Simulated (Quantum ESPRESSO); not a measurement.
# The (001) face of SnS2 (6-atom slab): surface electronic structure, part 3 of 8

Aim: the bands that angle-resolved photoemission would see on the (001) face of SnS2 (6-atom slab), and the vacuum level.

Quantum ESPRESSO 7.5; DFT, PBE, plane waves, ultrasoft GBRV pseudopotentials, scalar-relativistic (the session's first sound run).

So far, gap on the k-mesh (eV): step 2 (the crystal that the slab is cut from: self-consistent run) 1.42.

The database entry behind the starting cell differs from later determinations by our own check (c about 0.5 % short), so it need not match the best structure at ambient conditions.

## 4. Projected DOS and spectra

projwfc.x splits the states by atom and shell, which the spectra need, since each shell has its own cross section.

Input file projwfc.in:

```
&projwfc
  prefix = 'pes'
  outdir = './tmp'
  filpdos = 'pes'
  ngauss = 0
  degauss = 0.00735
  DeltaE = 0.05
  Emin = -22.83
  Emax = 19.17
/
```

Command:

```console
$ OMP_NUM_THREADS=1 mpirun -n 4 projwfc.x -nk 4 -in projwfc.in > projwfc.out
```

What it wrote:

```text
[banner, memory and clock lines left out]
Program PROJWFC v.7.5 starts

          URL

     ./tmp/pes.save/

     IMPORTANT: XC functional enforced from input :
     Exchange-correlation= PBE
                           (   1   4   3   4   0   0   0)
     Any further DFT definition will be discarded
     Please, verify this is what you really want

     G-vector sticks info

     Gaussian broadening (read from input): ngauss,degauss=   0    0.007350

     Calling projwave ....

  Problem Sizes
  natomwfc =           17
  nbnd     =           25
  nkstot   =          100
  npwx     =         1965
  nkb      =           54

     Atomic states used for projection
     (read from pseudopotential files):

     state #   1: atom   1 (Sn ), wfc  1 (l=2 m= 1)
     state #   2: atom   1 (Sn ), wfc  1 (l=2 m= 2)
     state #   3: atom   1 (Sn ), wfc  1 (l=2 m= 3)
     state #   4: atom   1 (Sn ), wfc  1 (l=2 m= 4)
     state #   5: atom   1 (Sn ), wfc  1 (l=2 m= 5)
     state #   6: atom   1 (Sn ), wfc  2 (l=0 m= 1)
     state #   7: atom   1 (Sn ), wfc  3 (l=1 m= 1)
     state #   8: atom   1 (Sn ), wfc  3 (l=1 m= 2)
     state #   9: atom   1 (Sn ), wfc  3 (l=1 m= 3)
     state #  10: atom   2 (S  ), wfc  1 (l=0 m= 1)
     state #  11: atom   2 (S  ), wfc  2 (l=1 m= 1)
     state #  12: atom   2 (S  ), wfc  2 (l=1 m= 2)
     state #  13: atom   2 (S  ), wfc  2 (l=1 m= 3)
     state #  14: atom   3 (S  ), wfc  1 (l=0 m= 1)
     state #  15: atom   3 (S  ), wfc  2 (l=1 m= 1)
     state #  16: atom   3 (S  ), wfc  2 (l=1 m= 2)
     state #  17: atom   3 (S  ), wfc  2 (l=1 m= 3)

 k =   0.0000000000  0.0000000000  0.0000000000
==== e(   1) =   -14.29756 eV ====
     psi = 0.411*[#   4]+0.411*[#   5]+0.087*[#   2]+0.087*[#   3]+0.001*[#  12]
          +0.001*[#  13]+0.001*[#  16]+0.001*[#  17]
    |psi|^2 = 1.000
==== e(   2) =   -14.29756 eV ====
     psi = 0.411*[#   4]+0.411*[#   5]+0.087*[#   2]+0.087*[#   3]+0.001*[#  12]
          +0.001*[#  13]+0.001*[#  16]+0.001*[#  17]
    |psi|^2 = 1.000
==== e(   3) =   -14.25386 eV ====
     psi = 0.997*[#   1]+0.001*[#  11]+0.001*[#  15]
    |psi|^2 = 1.000
==== e(   4) =   -14.22539 eV ====
     psi = 0.412*[#   2]+0.412*[#   3]+0.088*[#   4]+0.088*[#   5]
    |psi|^2 = 1.000
==== e(   5) =   -14.22539 eV ====
     psi = 0.412*[#   2]+0.412*[#   3]+0.088*[#   4]+0.088*[#   5]
    |psi|^2 = 1.000
==== e(   6) =    -7.21042 eV ====
     psi = 0.326*[#  10]+0.326*[#  14]+0.319*[#   6]+0.012*[#  11]+0.012*[#  15]

    |psi|^2 = 0.997
==== e(   7) =    -5.11949 eV ====
     psi = 0.382*[#  10]+0.382*[#  14]+0.230*[#   7]+0.002*[#  11]+0.002*[#  15]

    |psi|^2 = 0.999
==== e(   8) =     1.00152 eV ====
     psi = 0.286*[#  11]+0.286*[#  15]+0.203*[#   6]+0.109*[#  10]+0.109*[#  14]
          +0.002*[#   1]
    |psi|^2 = 0.995
==== e(   9) =     6.01716 eV ====
     psi = 0.207*[#  12]+0.207*[#  13]+0.207*[#  16]+0.207*[#  17]+0.081*[#   8]
          +0.081*[#   9]
    |psi|^2 = 0.991
==== e(  10) =     6.01716 eV ====
     psi = 0.207*[#  12]+0.207*[#  13]+0.207*[#  16]+0.207*[#  17]+0.081*[#   8]
          +0.081*[#   9]
    |psi|^2 = 0.991
==== e(  11) =     6.29190 eV ====
     psi = 0.244*[#  12]+0.244*[#  13]+0.244*[#  16]+0.244*[#  17]+0.002*[#   4]
          +0.002*[#   5]
    |psi|^2 = 0.983
==== e(  12) =     6.29190 eV ====
     psi = 0.244*[#  12]+0.244*[#  13]+0.244*[#  16]+0.244*[#  17]+0.002*[#   4]
          +0.002*[#   5]
    |psi|^2 = 0.983
==== e(  13) =     6.67368 eV ====
     psi = 0.469*[#  11]+0.469*[#  15]+0.026*[#   7]+0.014*[#  10]+0.014*[#  14]

    |psi|^2 = 0.991
==== e(  14) =     8.64070 eV ====
     psi = 0.466*[#   6]+0.185*[#  11]+0.185*[#  15]+0.062*[#  10]+0.062*[#  14]

    |psi|^2 = 0.960
==== e(  15) =    10.32900 eV ====
     psi = 0.662*[#   7]+0.092*[#  10]+0.092*[#  14]+0.016*[#  11]+0.016*[#  15]

    |psi|^2 = 0.879
==== e(  16) =    12.10715 eV ====
     psi = 0.377*[#   8]+0.377*[#   9]+0.039*[#  12]+0.039*[#  13]+0.039*[#  16]
          +0.039*[#  17]
    |psi|^2 = 0.909
[...]
psi = 0.377*[#   8]+0.377*[#   9]+0.039*[#  12]+0.039*[#  13]+0.039*[#  16]
          +0.039*[#  17]
[...]
psi = 0.004*[#  11]+0.004*[#  15]
[...]
psi = 0.001*[#  12]+0.001*[#  13]+0.001*[#  16]+0.001*[#  17]
[...]
psi = 0.001*[#  12]+0.001*[#  13]+0.001*[#  16]+0.001*[#  17]
[...]
psi = 0.008*[#   6]+0.006*[#  11]+0.006*[#  15]
[...]
psi = 0.003*[#  12]+0.003*[#  13]+0.003*[#  16]+0.003*[#  17]
[...]
psi = 0.003*[#  12]+0.003*[#  13]+0.003*[#  16]+0.003*[#  17]
[...]
psi = 0.057*[#   7]+0.008*[#  10]+0.008*[#  14]+0.007*[#  11]+0.007*[#  15]

[...]
psi = 0.017*[#   8]+0.017*[#   9]+0.002*[#  12]+0.002*[#  13]+0.002*[#  16]
          +0.002*[#  17]
[...]
k =   0.0000000000  0.0000000000  0.1033571915
[...]
+0.001*[#  13]+0.001*[#  16]+0.001*[#  17]
[...]
+0.001*[#  13]+0.001*[#  16]+0.001*[#  17]
[...]
psi = 0.997*[#   1]+0.001*[#  11]+0.001*[#  15]
[...]
psi = 0.412*[#   2]+0.412*[#   3]+0.088*[#   4]+0.088*[#   5]
[...]
psi = 0.412*[#   2]+0.412*[#   3]+0.088*[#   4]+0.088*[#   5]
[...]
+0.002*[#   7]
[...]
+0.002*[#   6]
[...]
+0.002*[#   1]
[...]
+0.077*[#   9]
[...]
+0.077*[#   9]
[...]
+0.018*[#   7]
[...]
+0.002*[#   9]+0.002*[#   4]+0.002*[#   5]
[...]
+0.002*[#   9]+0.002*[#   4]+0.002*[#   5]
[...]
+0.011*[#   7]
[...]
+0.003*[#   6]
[...]
psi = 0.009*[#  11]+0.009*[#  15]+0.003*[#   6]
[...]
psi = 0.001*[#  12]+0.001*[#  13]+0.001*[#  16]+0.001*[#  17]
[...]
psi = 0.001*[#  12]+0.001*[#  13]+0.001*[#  16]+0.001*[#  17]
[...]
psi = 0.003*[#  12]+0.003*[#  13]+0.003*[#  16]+0.003*[#  17]
[...]
psi = 0.003*[#  12]+0.003*[#  13]+0.003*[#  16]+0.003*[#  17]
[...]
k =   0.0000000000  0.0000000000  0.2067143831
[...]
+0.001*[#  13]+0.001*[#  16]+0.001*[#  17]
[...]
+0.001*[#  13]+0.001*[#  16]+0.001*[#  17]
[...]
psi = 0.003*[#   7]
[...]
k =   0.0000000000  0.1924500898  0.0000000000
[...]
+0.007*[#  12]+0.007*[#  13]+0.007*[#  16]+0.007*[#  17]
[...]
psi = 0.001*[#   7]+0.001*[#  11]+0.001*[#  15]
[...]
+0.002*[#  15]+0.002*[#   6]+0.001*[#   8]+0.001*[#   9]
[...]
k =   0.0000000000  0.1924500898  0.1033571915
[...]
+0.001*[#   2]+0.001*[#   3]+0.001*[#   8]+0.001*[#   9]
[...]
+0.011*[#  12]+0.011*[#  13]+0.011*[#  16]+0.011*[#  17]
[...]
psi = 0.003*[#  11]+0.003*[#  15]
[...]
k =   0.0000000000  0.1924500898  0.2067143831
[...]
+0.020*[#  12]+0.020*[#  13]+0.020*[#  16]+0.020*[#  17]
[...]
k =   0.0000000000  0.1924500898 -0.3100715746
[...]
+0.025*[#  12]+0.025*[#  13]+0.025*[#  16]+0.025*[#  17]
[...]
+0.013*[#  14]+0.007*[#   6]+0.001*[#   4]+0.001*[#   5]
[...]
psi = 0.011*[#   7]+0.002*[#  10]+0.002*[#  14]
[...]
k =   0.0000000000  0.2886751346  0.0000000000
[...]
+0.003*[#  10]+0.003*[#  14]+0.001*[#  11]+0.001*[#  15]
[...]
+0.031*[#  12]+0.031*[#  13]+0.031*[#  16]+0.031*[#  17]
[...]
psi = 0.008*[#   7]+0.003*[#   6]
[...]
psi = 0.004*[#   8]+0.004*[#   9]
[...]
psi = 0.003*[#   8]+0.003*[#   9]
[...]
k =   0.0000000000  0.2886751346  0.1033571915
[...]
psi = 0.003*[#   8]+0.003*[#   9]
[...]
k =   0.0000000000  0.2886751346  0.2067143831
[...]
k =   0.0000000000  0.2886751346 -0.3100715746
[...]
psi = 0.001*[#   8]+0.001*[#   9]
[...]
k =   0.0000000000  0.3849001795  0.0000000000
[...]
psi = 0.006*[#   7]
[...]
psi = 0.015*[#   8]+0.015*[#   9]
[...]
psi = 0.006*[#   8]+0.006*[#   9]
[...]
k =   0.0000000000  0.3849001795  0.1033571915
[...]
k =   0.0000000000  0.3849001795  0.2067143831
[...]
psi = 0.367*[#   4]+0.367*[#   5]+0.133*[#   2]+0.133*[#   3]
[...]
psi = 0.008*[#   8]+0.008*[#   9]
[...]
k =   0.0000000000  0.3849001795 -0.3100715746
[...]
psi = 0.367*[#   4]+0.367*[#   5]+0.133*[#   2]+0.133*[#   3]
[...]
k =   0.0000000000  0.4811252244  0.0000000000
[...]
+0.006*[#  10]+0.006*[#  14]+0.002*[#  11]+0.002*[#  15]
[...]
psi = 0.418*[#   4]+0.418*[#   5]+0.082*[#   2]+0.082*[#   3]
[...]
+0.004*[#  17]+0.001*[#  11]+0.001*[#  15]
[...]
psi = 0.018*[#   7]
[...]
k =   0.0000000000  0.4811252244  0.1033571915
[...]
+0.006*[#  10]+0.006*[#  14]+0.002*[#  11]+0.002*[#  15]
[...]
+0.001*[#  13]+0.001*[#  16]+0.001*[#  17]
[...]
psi = 0.418*[#   4]+0.418*[#   5]+0.082*[#   2]+0.082*[#   3]
[...]
+0.005*[#   
[... cut ...]
[...]
psi = 0.001*[#  11]+0.001*[#  15]
[...]
k =   0.0000000000  0.3849001795 -0.1033571915
[...]
+0.005*[#  10]+0.005*[#  14]+0.002*[#  11]+0.002*[#  15]
[...]
+0.001*[#  13]+0.001*[#  16]+0.001*[#  17]
[...]
psi = 0.367*[#   4]+0.367*[#   5]+0.133*[#   2]+0.133*[#   3]
[...]
+0.024*[#  17]+0.002*[#  10]+0.002*[#  14]
[...]
psi = 0.008*[#   8]+0.008*[#   9]
[...]
+0.005*[#  16]+0.005*[#  17]+0.001*[#  10]+0.001*[#  14]
[...]
psi = 0.007*[#   8]+0.007*[#   9]
[...]
k =   0.0000000000  0.3849001795 -0.2067143831
[...]
+0.005*[#  10]+0.005*[#  14]+0.002*[#  11]+0.002*[#  15]
[...]
+0.001*[#  13]+0.001*[#  16]+0.001*[#  17]
[...]
psi = 0.367*[#   4]+0.367*[#   5]+0.133*[#   2]+0.133*[#   3]
[...]
+0.050*[#  10]+0.050*[#  14]+0.021*[#   6]
[...]
+0.001*[#  12]+0.001*[#  13]+0.001*[#  16]+0.001*[#  17]
[...]
psi = 0.008*[#   8]+0.008*[#   9]
[...]
k =   0.0000000000  0.4811252244 -0.1033571915
[...]
+0.006*[#  10]+0.006*[#  14]+0.002*[#  11]+0.002*[#  15]
[...]
+0.001*[#  13]+0.001*[#  16]+0.001*[#  17]
[...]
psi = 0.418*[#   4]+0.418*[#   5]+0.082*[#   2]+0.082*[#   3]
[...]
+0.002*[#   9]
[...]
+0.002*[#   3]
[...]
+0.070*[#  17]
[...]
+0.010*[#  10]+0.010*[#  14]
[...]
+0.007*[#  16]+0.007*[#  17]+0.004*[#   6]+0.001*[#  11]+0.001*[#  15]

[...]
+0.003*[#  17]
[...]
+0.001*[#  17]
[...]
+0.002*[#   6]+0.002*[#   8]+0.002*[#   9]+0.001*[#  10]+0.001*[#  14]

[...]
+0.002*[#  17]
[...]
+0.007*[#  14]+0.002*[#   7]
[...]
+0.001*[#  10]+0.001*[#  14]
[...]
k =   0.0000000000  0.4811252244 -0.2067143831
[...]
+0.006*[#  10]+0.006*[#  14]+0.002*[#  11]+0.002*[#  15]
[...]
+0.001*[#  13]+0.001*[#  16]+0.001*[#  17]
[...]
psi = 0.873*[#   1]+0.054*[#   4]+0.054*[#   5]+0.009*[#   2]+0.009*[#   3]

[...]
==== e(   5) =   -14.19519 eV ====
     psi = 0.418*[#   4]+0.418*[#   5]+0.082*[#   2]+0.082*[#   3]
    |psi|^2 = 1.000
==== e(   6) =    -5.45581 eV ====
     psi = 0.346*[#  10]+0.346*[#  14]+0.099*[#   8]+0.099*[#   9]+0.060*[#   6]
          +0.012*[#   7]+0.009*[#  11]+0.009*[#  15]+0.005*[#  12]+0.005*[#  13]
          +0.005*[#  16]+0.005*[#  17]
    |psi|^2 = 0.998
==== e(   7) =    -4.61458 eV ====
     psi = 0.444*[#  10]+0.444*[#  14]+0.051*[#   6]+0.030*[#   7]+0.005*[#   8]
          +0.005*[#   9]+0.004*[#   2]+0.004*[#   3]+0.003*[#   4]+0.003*[#   5]
          +0.002*[#  11]+0.002*[#  15]
    |psi|^2 = 0.998
==== e(   8) =    -0.05044 eV ====
     psi = 0.449*[#   6]+0.094*[#  12]+0.094*[#  13]+0.094*[#  16]+0.094*[#  17]
          +0.058*[#  10]+0.058*[#  14]+0.019*[#  11]+0.019*[#  15]+0.005*[#   8]
          +0.005*[#   9]
    |psi|^2 = 0.992
==== e(   9) =     1.99941 eV ====
     psi = 0.161*[#   7]+0.120*[#  12]+0.120*[#  13]+0.120*[#  16]+0.120*[#  17]
          +0.078*[#   8]+0.078*[#   9]+0.070*[#  11]+0.070*[#  15]+0.028*[#  10]
          +0.028*[#  14]+0.001*[#   6]
    |psi|^2 = 0.993
==== e(  10) =     4.28339 eV ====
     psi = 0.173*[#  12]+0.173*[#  13]+0.173*[#  16]+0.173*[#  17]+0.151*[#   8]
          +0.151*[#   9]
    |psi|^2 = 0.992
==== e(  11) =     4.40328 eV ====
     psi = 0.281*[#  11]+0.281*[#  15]+0.099*[#   7]+0.053*[#  12]+0.053*[#  13]
          +0.053*[#  16]+0.053*[#  17]+0.031*[#  10]+0.031*[#  14]+0.026*[#   8]
          +0.026*[#   9]+0.008*[#   6]
    |psi|^2 = 0.994
==== e(  12) =     6.14746 eV ====
     psi = 0.442*[#  11]+0.442*[#  15]+0.020*[#  12]+0.020*[#  13]+0.020*[#  16]
          +0.020*[#  17]+0.004*[#   7]+0.003*[#   6]+0.002*[#  10]+0.002*[#  14]
          +0.001*[#   8]+0.001*[#   9]
    |psi|^2 = 0.982
```

Run time: 1.5 s. Hardware: 4 MPI ranks of Intel Xeon 6975P-C (Granite Rapids), shared host.

Numbers from this step:

```
zero of energy                                 : valence-band maximum
gap from the DOS mesh                          : 1.417 eV
share of occupied states in no projected shell : 0.0048 of the occupied states in the window
```

The DOS has structure finer than the step of the table below, so its rows give means over 1 eV, whole bins alone (the curve runs from -21.3 to 11.7 eV). Peaks (eV: height): total -20.9: 43.5, -11.2: 5.42; S 3p -4.1: 1.13, -2.5: 1.97, -0.4: 4.94, 2.8: 1.02; S 3s -11.2: 4.75; Sn 5p -4.3: 0.566, -3.4: 0.539, -2.5: 0.617, 6.3: 1.72; Sn 5s -6.8: 0.928, -6.3: 0.484, 2.3: 0.653, 2.8: 0.706.

The DOS by E, zero at the valence-band maximum; means over each step; values in states/eV/cell:

```csv
E (eV),total,S 3p,S 3s,Sn 5p,Sn 5s,Sn 4d
-15,0,0,0,0,0,0
-14,0.202,0.0106,0.126,0.00840,0.0566,1.3e-4
-13,0.715,0.0407,0.449,0.0917,0.131,7.1e-4
-12,1.57,0.0345,1.17,0.297,0.0557,0.00508
-11,1.52,0.0156,1.32,0.131,0.0319,0.0162
-10,0,0,0,0,0,0
-9,0,0,0,0,0,0
-8,0,1.1e-5,0,0,1.6e-5,0
-7,0.925,0.369,0.0776,0.00382,0.465,0.00107
-6,0.758,0.301,0.150,0.00542,0.296,5.5e-4
-5,0.571,0.289,0.102,0.0835,0.0918,3.8e-4
-4,1.43,0.918,0.0659,0.425,0.00376,0.00203
-3,1.96,1.38,0.0680,0.469,0.0177,0.00237
-2,1.89,1.47,0.0534,0.334,0.0119,0.00265
-1,2.87,2.64,0.0323,0.143,0.0143,0.00909
0,1.60,1.55,0.00817,0.0122,0.00155,0.00561
1,0.0367,0.0185,6.2e-4,3.4e-4,0.0142,0
2,1.08,0.569,0.0109,0.0291,0.394,5.2e-4
3,0.885,0.462,0.0118,0.0334,0.330,2.7e-4
4,0.148,0.0146,0.0231,0.0914,4.2e-4,0
5,1.65,0.333,0.136,0.913,0.0130,9.6e-5
6,2.94,0.687,0.0781,1.40,0.00685,1.7e-4
7,2.65,0.519,0.0362,0.786,0.0124,1.5e-4
8,0.889,0.0568,0.00406,0.0829,0.00262,6.8e-5
9,1.44,0.0220,0.00341,0.0324,0.00526,1.2e-4
10,2.32,0.0340,0.00547,0.0733,0.00678,1.9e-4
11,2.00,0.0275,0.00346,0.0564,0.00602,1.3e-4
```

Maxima picked by a test of local sharpness, so broad peaks and shoulders can be missing; peaks within 0.45 eV of a curve's cut are left out. Valence peaks, by row:

```csv
photon energy (eV),binding energy (eV),height (% of the maximum within 13 eV),main shell,its share (%)
21.2,6.911,14.63,S 3p,98.34
21.2,5.611,8.843,S 3p,98.44
21.2,4.161,32.9,S 3p,77.71
21.2,2.561,52.44,S 3p,84.66
21.2,0.4614,100,S 3p,99.06
100,11.31,65.98,S 3s,95.08
100,6.911,21.64,S 3p,66.19
100,5.661,14.67,S 3p,58.84
100,4.161,28.28,S 3p,89.97
100,2.561,47.33,S 3p,93.34
100,0.4614,100,S 3p,98.59
1487,11.31,100,S 3s,90.61
1487,6.911,23.89,Sn 5s,61.33
1487,5.711,14.88,S 3s,41.12
1487,4.161,17.43,S 3p,49.83
1487,2.561,24.9,S 3p,60.55
1487,0.5114,37.53,S 3p,89.5
8048,11.31,100,S 3s,90.19
8048,6.911,42.34,Sn 5s,87.65
8048,5.761,21.3,Sn 5s,68.78
8048,4.211,12.99,Sn 5p,65.32
8048,2.611,16.02,Sn 5p,57.82
8048,0.5614,10.72,S 3p,66.18
```

The spectra weight each projected shell by its atomic cross section (Dirac–Hartree–Slater) and angular factor, for unpolarised light with the analyser at 54.7° from the beam. Broadening, on top of any smearing of the DOS itself: a Gaussian of 0.35 eV and a Lorentzian of 0.05 eV plus 0 times the binding energy (full widths). Curves are cut 10 eV under the photon energy, above any shell that the free atom's threshold puts out of reach, or at the lower edge of the window: 10.3 eV at 21.2 eV, 21.4 eV at 100 eV, 21.4 eV at 1486.7 eV and 21.4 eV at 8047.8 eV. Dipole terms alone, which is rough above 3 keV; no background, satellites or final-state effects.

Share of each shell in the spectrum's area (%), by photon energy:

```csv
shell,21.2 eV,100 eV,1486.7 eV,8047.8 eV
Sn 4d,0.0,54.1,82.9,60.9
Sn 5s,0.1,1.0,1.7,10.3
Sn 5p,9.0,0.6,1.7,5.8
S 3s,0.0,11.9,8.3,20.1
S 3p,91.0,32.3,5.4,2.8
```

Cross sections used, in Mb an electron:

```csv
shell,21.2 eV,100 eV,1486.7 eV,8047.8 eV
Sn 4d,-,0.20,0.0037,1.7e-5
Sn 5s,0.0091,0.032,6.1e-4,2.4e-5
Sn 5p,0.64,0.012,3.7e-4,7.9e-6
S 3s,-,0.12,9.8e-4,1.5e-5
S 3p,1.1,0.13,2.5e-4,8.4e-7
```

(Part 3 of 8 ends here.)

[Logs are printed without paths, hosts, clocks, repeated set-up lines and the standing remarks that a program may print on its own settings, such as how far it seeks lower states.]

[Hosts, paths, dates, database ids (printed as entryN), source tags and the programs' standing remarks are cut or masked in the printed files.]

[Maps of the electrostatic potential energy from the unnamed code leave out the sawtooth potential of an applied field or a dipole correction, so their vacuum need not be flat; work functions include it.]
